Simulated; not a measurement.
# Levels of theory for the phonons of MoP (P-6m2), part 2 of 3

Aim: how much do the phonons of MoP (P-6m2) hang on the functional and the potentials, and what does each cost?

DFT PBEsol, scalar-relativistic, plane waves, PAW; PAW set soft_1 (the session's first sound run).

So far. Step 3 (Relaxing to small forces for the phonons): The forces vanish by symmetry and the pressure is -0.002 GPa, within the tolerances set. The cell now holds 14.13 Å³/atom.

### 4. Phonons at this level, level PBEsol, PAW; PAW set soft 1

Phonons at the base level, against which the other rungs are read.

input.yaml reads:

```yaml
crystal:
  lattice:
    - [3.206500882, 0.0, 0.0]
    - [-1.603250441, 2.776911221, 0.0]
    - [0.0, 0.0, 3.1737431056]
  atoms:
    - { symbol: Mo, position: [0.0, 0.0, 0.0] }
    - { symbol: P, position: [0.3333333333, 0.6666666667, 0.5] }
kpoints:
  mp_grid: { grid: [15, 15, 16] }
hamiltonian:
  xc: pbesol
  pseudopotentials: { kind: paw, paw: { folder: soft_1 }, xc_functional: pbe }
scf:
  occupations: { method: methfessel_paxton, width: 0.2 }
output:
  eigenvalues: true
phonons:
  method: dfpt
```

The run is started by

```
$ dft run input.yaml --threads 8 --pin off --max-ram 16384MiB --backend cpu --events-out ev --progress --plain --runs-dir out
```

Numbers of over 12 decimals in the logs are rounded to 6 here.

Output:

```text
zone centre: on kpoints.mp_grid the ground state, and the responses unless they are solved on pairs of k-points, stand on 576 of the mesh's 3600 k-points, reduced under 4 symmetry operations, with k and −k counted as one. Each operation leaves every solved displacement unchanged or reverses it
[...]
Crystal: 2 atoms, lattice volume = 28.260 Å³
Basis set: ecut = 420 eV, 551 PW (Γ), exchange–correlation on 48×48×48 points (8 copies of the dense FFT grid, shifted against one another)
Bands: 14, of which v1, the nominal top of the filled ones, is band 10 counted from 1 (9 counted from 0)
Symmetry: 12 space group operations
k-points: 576 of 3600 (irreducible under 4 space group operations, time reversal used)
[...]
SCF iter   1: F=—  HF=-5640.066023 eV  |F-HF|=—  |Δ(HF+E_count)|=         —  Δρ=9.64e-2  dr2=3.71e0  ethr=3.10e-3  ⟨swp⟩=5.1  Hψ=46014  notcnv=0
[...]
SCF iter   9: F=-5639.068073 eV  HF=-5639.068073 eV  |F-HF|=9.09e-13  |Δ(HF+E_count)|=  2.36e-11  S|Δr|=    0.00e0  Δρ=3.30e-8  dr2=1.22e-13  ethr=1.00e-12  ⟨swp⟩=7.3  Hψ=35718  notcnv=0
SCF 1 converged in 9 iterations: F = -5639.068073 eV  dr2 = 1.22e-13
[...]
DFPT response loops at Γ: preconditioner auto → Kerker (q_TF=auto, 2.554 Å⁻¹) (partly filled bands, converged f_vac=0.000); β = 1.00, the filter's whole step (`scf.mixing.beta` (0.50) is not read by the response loops under this deck's `scf.mixing.preconditioner`; to damp them name `kerker` or `kerker_dos`, under which they read `scf.mixing.beta`, and type it under 1.00, their step now; both keys bind the ground state too); Broyden in place of MSR1
SCF converged after 9 iterations
[...]
Free energy (F): -5639.068073 eV
[...]
Internal energy: -5639.067460 eV  (E = F + TS)
E sigma→0 (E₀):  -5639.067920 eV
Entropy (-TS):   -0.000613 eV (-0.306 meV/atom)
Fermi energy:    17.438596 eV
[...]
--- Band table (eV; the first three rows and the last of 576) ---
  k-point 0: bands = [... 6 lower, 14.0908, 14.0908, 16.7792, 17.7416, 17.7416, 21.6723, 21.6723, 22.9969]
  k-point 1: bands = [... 6 lower, 14.1214, 14.1214, 16.7380, 17.5669, 17.5669, 21.8193, 21.8193, 23.0498]
  k-point 2: bands = [... 6 lower, 14.2103, 14.2103, 16.6981, 17.1481, 17.1481, 22.0770, 22.0770, 23.2005]
  k-point 575: bands = [... 6 lower, 11.3945, 13.9765, 15.4344, 19.1027, 19.3708, 20.4812, 23.5235, 23.6011]
--- Phonons (Γ-DFPT): 4 representative perturbations + reference, on 576 of 3600 k-points (Σ response iterations 12) ---
  k mesh reduced under 4 symmetry operations, with k and −k counted as one. Each operation leaves every solved displacement unchanged or reverses it
  ASR residual: 1.310e-5 → 0.000e0 eV/Å²; symmetrization residual: 3.120e-6 eV/Å²
  ASR residual per site (eV/Å²): 1.31e-5 9.79e-7
  Γ frequencies (cm⁻¹): 0.00 0.00 0.00 410.18 410.18 411.42
  non-analytic LO–TO correction: not included (Born effective charges unavailable; polar crystals: no LO–TO splitting at Γ)
```

Elapsed: 13 s, on 8 threads of Arm Neoverse V2, shared host; peak memory 0.9 GiB.

In the SCF lines HF is the Harris–Foulkes energy and dr2 the Hartree energy of the density residual, in eV; the loop may stop once dr2 is under the threshold and the program's other checks hold. Hψ counts applications of the Hamiltonian.

This step gave:

```yaml
sum_rule_residual_before_enforcement: 1.31e-5 eV/Å²
point_group: -6m2
highest_optical_mode_at_the_zone_centre_no_lo_to_term: 411.4 cm⁻¹
lowest_optical_zone_centre_mode: 410.2 cm⁻¹
```

Patterns of degenerate modes are one choice out of their space. The modes at Γ (shares of kinetic energy by element, %):

```tsv
mode	frequency (cm⁻¹)	symmetry	Mo %	P %
1	0.0	acoustic	76	24
2	0.0	acoustic	76	24
3	0.0	acoustic	76	24
4	410.2	E'	24	76
5	410.2	E'	24	76
6	411.4	A2''	24	76
```

Displacements in mode 5 (410.2 cm⁻¹), the largest set to 1:
```
Mo1 -0.32  0.00  0.00
P2   1.00  0.00  0.00
```

Displacements in mode 6 (411.4 cm⁻¹), the largest set to 1:
```
Mo1  0.00  0.00 -0.32
P2   0.00  0.00  1.00
```

Acoustic zeros apart, the lowest mode solved is real, 410 cm⁻¹.

### 5. Relaxation at the next level, level LDA, PAW; PAW set soft 1

LDA is the simplest rung. It overbinds, so a smaller cell is to be expected. The cell is relaxed at this level first, starting from the base cell; the level goes from PBEsol, PAW; PAW set soft_1 to LDA, PAW; PAW set soft_1.

This step: DFT LDA, scalar-relativistic, plane waves, PAW; PAW set soft_1.

input.yaml, the sections that differ from step 4:

```yaml
hamiltonian:
  xc: lda
  pseudopotentials: { kind: paw, paw: { folder: soft_1 }, xc_functional: pbe }
output:
  forces: true
  stress: true
  eigenvalues: true
  write_density: true
  write_potential: true
  elf: true
  volumetric_format: npy
relax:
  adjacent_minimum: "off"
  f_tol: 0.001
  max_steps: 60
  cell: { stress_tol: 0.01 }
# crystal, kpoints, scf: as in step 4
# phonons: removed
```

Output:

```text
[...]
Crystal: 2 atoms, lattice volume = 28.260 Å³
Basis set: ecut = 420 eV, 551 PW (Γ)
Bands: 14, of which v1, the nominal top of the filled ones, is band 10 counted from 1 (9 counted from 0)
Symmetry: 12 space group operations
[...]
k-points: 243 of 3600 (time reversal used)
[...]
k-point 242: bands = [... 6 lower, 11.8184, 14.4010, 16.2251, 19.2054, 21.1333, 21.9503, 22.0272, 22.7417]
--- Relaxed structure (4 steps of the walk, 4 accepted, 1 SCFs on fresh bases) ---
[...]
cell:  # Å, volume = 27.8423 Å³
    - [3.191258, 0, 0.0]
    - [-1.595629, 2.763710, 0.0]
    - [0.0, 0.0, 3.156824]
  atoms:
    - { symbol: Mo, position: [0, -3.700743415524895e-17, 0.0] }
    - { symbol: P, position: [0.333333, 0.666667, 0.5] }
[key lines of the parts left out:]
SCF converged after 5 iterations
Free energy (F): -5570.411794 eV
Fermi energy:    17.599083 eV
P = ⅓ Tr σ = -0.0031 GPa (-0.031 kbar)
```

Wall time 6 s (8 threads); peak memory 0.48 GiB; 44 s of CPU time.

The steps of the relaxation:

```tsv
step	energy less that of the first step (eV)	largest force component (eV/Å)	pressure (GPa)	volume (Å³)
1	0.0000	0.0000	-3.64	28.26
2	-0.0045	0.0000	0.94	27.73
3	-0.0048	0.0000	0.01	27.85
4	-0.0049	0.0000	0.00	27.84
5*	-0.0048	0.0000	0.00	27.84
```

Relaxation steps marked * repeat the geometry before them on a plane-wave basis chosen anew for their cell, so energy and pressure can jump there.

Forces are held to the 12 operations that the run works with; a distortion that breaks them can't arise in this run.

```tsv
conventional cell, symmetrised	before	after	change
a (Å)	3.207	3.191	-0.5 %
b (Å)	3.207	3.191	-0.5 %
c (Å)	3.174	3.157	-0.5 %
volume (Å³/atom)	14.13	13.92	-1.5 %
```

The relaxed structure:

```xyz
2
Lattice="3.1913 0.0000 0.0000 -1.5956 2.7637 0.0000 0.0000 0.0000 3.1568" Properties=species:S:1:pos:R:3 pbc="T T T"
Mo    0.0000    0.0000    0.0000
P     0.0000    1.8425    1.5784
```

Numbers from this step:

```yaml
pressure: -0.003119 GPa
volume_per_atom: 13.92 Å³
```

Electrostatic potential energy in the ac plane at fractional y = 0.667, with atoms of P within 0.2 Å of it. With pseudopotentials it is smooth inside the atoms' cores, unlike the true potential.

Ten even steps from '0' (-33 eV) to '9' (18 eV):
```
8899999999876666
8999999999987777
9999888899988888
9987655688999999
9874211358999999
9851000026899999
9730000015899999
9730000004799999
9730000015899999
9851000026899999
9874211358999999
9987655688999999
9999888899988888
8999999999987777
8899999999876666
7899999999876556
```
Columns run along a (3.2 Å; values clipped at the 3rd and 97th percentile), rows up along c (3.2 Å). Atoms in or near the plane, at fractional coordinates: P at (0.33, 0.50).

Valence density in the ac plane at fractional y = 0.667, with atoms of P within 0.2 Å of it. It is the smooth field of the valence electrons, not physical close to the nuclei.

Ten even steps from '_' (0.08 e/Å³) to '@' (0.95 e/Å³):
```
==--::::::::::::::::--++##%%%%##
==--------------------==++****++
----==============--------====--
--==++**********++==----::::::--
--==**############++==--::..::::
--++####++====**##**==--::....::
--++##**--....==****++--::....::
--++##++::____--****++--::....::
--++##**--....==****++--::....::
--++####++====**##**==--::....::
--==**############++==--::..::::
--==++**********++==----::::::--
----==============--------====--
==--------------------==++****++
==--::::::::::::::::--++##%%%%##
++--::::........::::--++%%@@@@##
```
Columns run along a (3.2 Å), rows up along c (3.2 Å). Atoms in or near the plane, at fractional coordinates: P at (0.33, 0.50).

ELF in the ac plane at fractional y = 0.667, with atoms of P within 0.2 Å of it. It is the smooth field of the valence electrons, not physical close to the nuclei.

Ten even steps from '0' (0.00) to '9' (0.77):
```
3223333332233443
3345566553323333
3567888876432222
4789999998642223
6899867899853223
7998412589964234
8984000169974335
8983000059975335
8984000169974335
7998412589964234
6899867899853223
4789999998642223
3567888876432222
3345566553323333
3223333332233443
3222222222234444
```
Columns run along a (3.2 Å), rows up along c (3.2 Å). Atoms in or near the plane, at fractional coordinates: P at (0.33, 0.50).

The volume is 13.92 Å³/atom, -1.5 % against the base level.

### 6. Phonons at this level, level LDA, PAW; PAW set soft 1

Phonons at this level's own cell.

input.yaml, the sections that differ from step 5:

```yaml
crystal:
  lattice:
    - [3.1912578412, 0.0, 0.0]
    - [-1.5956289206, 2.7637103605, 0.0]
    - [0.0, 0.0, 3.1568241275]
  atoms:
    - { symbol: Mo, position: [0.0, 0.0, 0.0] }
    - { symbol: P, position: [0.3333333333, 0.6666666667, 0.5] }
output:
  eigenvalues: true
phonons:
  method: dfpt
# kpoints, hamiltonian, scf: as in step 5
# relax: removed
```

Output:

```text
[...]
Crystal: 2 atoms, lattice volume = 27.842 Å³
Basis set: ecut = 420 eV, 551 PW (Γ), exchange–correlation on 48×48×48 points (8 copies of the dense FFT grid, shifted against one another)
Bands: 14, of which v1, the nominal top of the filled ones, is band 10 counted from 1 (9 counted from 0)
Symmetry: 12 space group operations
k-points: 576 of 3600 (irreducible under 4 space group operations, time reversal used)
[...]
k-point 2: bands = [... 6 lower, 14.3215, 14.3215, 16.8750, 17.3046, 17.3046, 22.2976, 22.2976, 23.4204]
  k-point 575: bands = [... 6 lower, 11.5131, 14.1446, 15.5695, 19.2920, 19.5679, 20.7065, 23.7583, 23.8768]
[...]
ASR residual: 5.883e-5 → 0.000e0 eV/Å²; symmetrization residual: 2.791e-6 eV/Å²
  ASR residual per site (eV/Å²): 5.88e-5 6.72e-6
  Γ frequencies (cm⁻¹): 0.00 0.00 0.00 414.96 414.96 415.96
[...]
[key lines of the parts left out:]
SCF converged after 9 iterations
Free energy (F): -5570.411795 eV
Fermi energy:    17.599083 eV
```

Run time: 12 s. Hardware: 8 threads; peak memory 0.87 GiB; 84 s of CPU time.

The highest optical mode at the zone centre (no LO-TO term) is 416.0 cm⁻¹, +4.5 cm⁻¹ against the base run, at a volume -1.5 % from the base. Acoustic zeros apart, the lowest mode solved is real, 415 cm⁻¹.

### 7. Relaxation at the next level, level PBE, PAW; PAW set soft 1

PBE is the common GGA; it tends to give cells a little large. The cell is relaxed at this level first, starting from the base cell; the level goes from PBEsol, PAW; PAW set soft_1 to PBE, PAW; PAW set soft_1.

This step: DFT PBE, scalar-relativistic, plane waves, PAW; PAW set soft_1.

input.yaml reads:

```yaml
crystal:
  lattice:
    - [3.206500882, 0.0, 0.0]
    - [-1.603250441, 2.776911221, 0.0]
    - [0.0, 0.0, 3.1737431056]
  atoms:
    - { symbol: Mo, position: [0.0, 0.0, 0.0] }
    - { symbol: P, position: [0.3333333333, 0.6666666667, 0.5] }
kpoints:
  mp_grid: { grid: [15, 15, 16] }
hamiltonian:
  xc: pbe
  pseudopotentials: { kind: paw, paw: { folder: soft_1 } }
scf:
  occupations: { method: methfessel_paxton, width: 0.2 }
output:
  forces: true
  stress: true
  eigenvalues: true
relax:
  adjacent_minimum: "off"
  f_tol: 0.001
  max_steps: 60
  cell: { stress_tol: 0.01 }
```

Output:

```text
[...]
Crystal: 2 atoms, lattice volume = 28.260 Å³
Basis set: ecut = 420 eV, 551 PW (Γ), exchange–correlation on 48×48×48 points (8 copies of the dense FFT grid, shifted against one another)
Bands: 14, of which v1, the nominal top of the filled ones, is band 10 counted from 1 (9 counted from 0)
Symmetry: 12 space group operations
[...]
k-points: 243 of 3600 (time reversal used)
[...]
k-point 242: bands = [... 6 lower, 11.3173, 13.7670, 15.6978, 18.5073, 20.1847, 21.1062, 21.2226, 21.8662]
--- Relaxed structure (5 steps of the walk, 5 accepted, 1 SCFs on fresh bases) ---
[...]
cell:  # Å, volume = 29.0643 Å³
    - [3.240808, 0.0, 0.0]
    - [-1.620404, 2.806622, 0.0]
    - [0.0, 0.0, 3.195385]
  atoms:
    - { symbol: Mo, position: [0.0, -3.700743415524894e-17, 0.0] }
    - { symbol: P, position: [0.333333, 0.666667, 0.500000] }
[key lines of the parts left out:]
SCF converged after 5 iterations
Free energy (F): -5713.100717 eV
Fermi energy:    16.963349 eV
P = ⅓ Tr σ = -0.0010 GPa (-0.010 kbar)
```

The job ended after 6.6 s (8 threads; peak memory 0.48 GiB).

Relaxation path:

```tsv
step	energy less that of the first step (eV)	largest force component (eV/Å)	pressure (GPa)	volume (Å³)
1	0.0000	0.0000	6.51	28.26
2	-0.0133	0.0000	-1.39	29.30
3	-0.0156	0.0000	-0.23	29.09
4	-0.0157	0.0000	-0.02	29.07
5	-0.0157	0.0000	0.00	29.06
6*	-0.0158	0.0000	0.00	29.06
```

Relaxation steps marked * repeat the geometry before them on a plane-wave basis chosen anew for their cell, so energy and pressure can jump there.

The run keeps the 12 symmetry operations that it works with, so distortions that break them were not tested.

```tsv
conventional cell, symmetrised	before	after	change
a (Å)	3.207	3.241	+1.1 %
b (Å)	3.207	3.241	+1.1 %
c (Å)	3.174	3.195	+0.7 %
volume (Å³/atom)	14.13	14.53	+2.8 %
```

The relaxed structure:

```
Mo P
1.0
     3.24081    0.00000    0.00000
    -1.62040    2.80662    0.00000
     0.00000    0.00000    3.19539
Mo P
1 1
Direct
  0.00000 0.00000 0.00000
  0.33333 0.66667 0.50000
```

The volume is 14.53 Å³/atom, +2.8 % against the base level.

The cell grew by 2.8 % in volume.

### 8. Phonons at this level, level PBE, PAW; PAW set soft 1

Phonons at this level's own cell.

input.yaml, the sections that differ from step 7:

```yaml
crystal:
  lattice:
    - [3.240808097, 0.0, 0.0]
    - [-1.6204040485, 2.8066221408, 0.0]
    - [0.0, 0.0, 3.1953854134]
  atoms:
    - { symbol: Mo, position: [0.0, 0.0, 0.0] }
    - { symbol: P, position: [0.3333333333, 0.6666666667, 0.5] }
output:
  eigenvalues: true
phonons:
  method: dfpt
# kpoints, hamiltonian, scf: as in step 7
# relax: removed
```

Output:

```text
[...]
Crystal: 2 atoms, lattice volume = 29.064 Å³
Basis set: ecut = 420 eV, 575 PW (Γ), exchange–correlation on 48×48×48 points (8 copies of the dense FFT grid, shifted against one another)
Bands: 14, of which v1, the nominal top of the filled ones, is band 10 counted from 1 (9 counted from 0)
Symmetry: 12 space group operations
k-points: 576 of 3600 (irreducible under 4 space group operations, time reversal used)
[...]
k-point 2: bands = [... 6 lower, 13.8116, 13.8116, 16.2417, 16.6823, 16.6823, 21.4269, 21.4269, 22.6731]
  k-point 575: bands = [... 6 lower, 11.0939, 13.5488, 15.0720, 18.5495, 18.8543, 19.8567, 22.9173, 22.9300]
[...]
ASR residual: 2.497e-5 → 0.000e0 eV/Å²; symmetrization residual: 4.038e-6 eV/Å²
  ASR residual per site (eV/Å²): 2.50e-5 2.99e-6
  Γ frequencies (cm⁻¹): 0.00 0.00 0.00 393.09 397.02 397.02
[...]
[key lines of the parts left out:]
SCF converged after 9 iterations
Free energy (F): -5713.100717 eV
Fermi energy:    16.963349 eV
```

It took 13 s on 8 threads; peak memory 0.91 GiB; 86 s of CPU time.

The highest optical mode at the zone centre (no LO-TO term) is 397.0 cm⁻¹, -14.4 cm⁻¹ against the base run, at a volume +2.8 % from the base. Acoustic zeros apart, the lowest mode solved is real, 393 cm⁻¹.

(Continued in part 3 of 3.)

[Logs are printed without paths, hosts, clocks, repeated set-up lines and the standing remarks that a program may print on its own settings, such as how far it seeks lower states.]

[Hosts, paths, dates, database ids (printed as entryN), source tags and the programs' standing remarks are cut or masked in the printed files.]
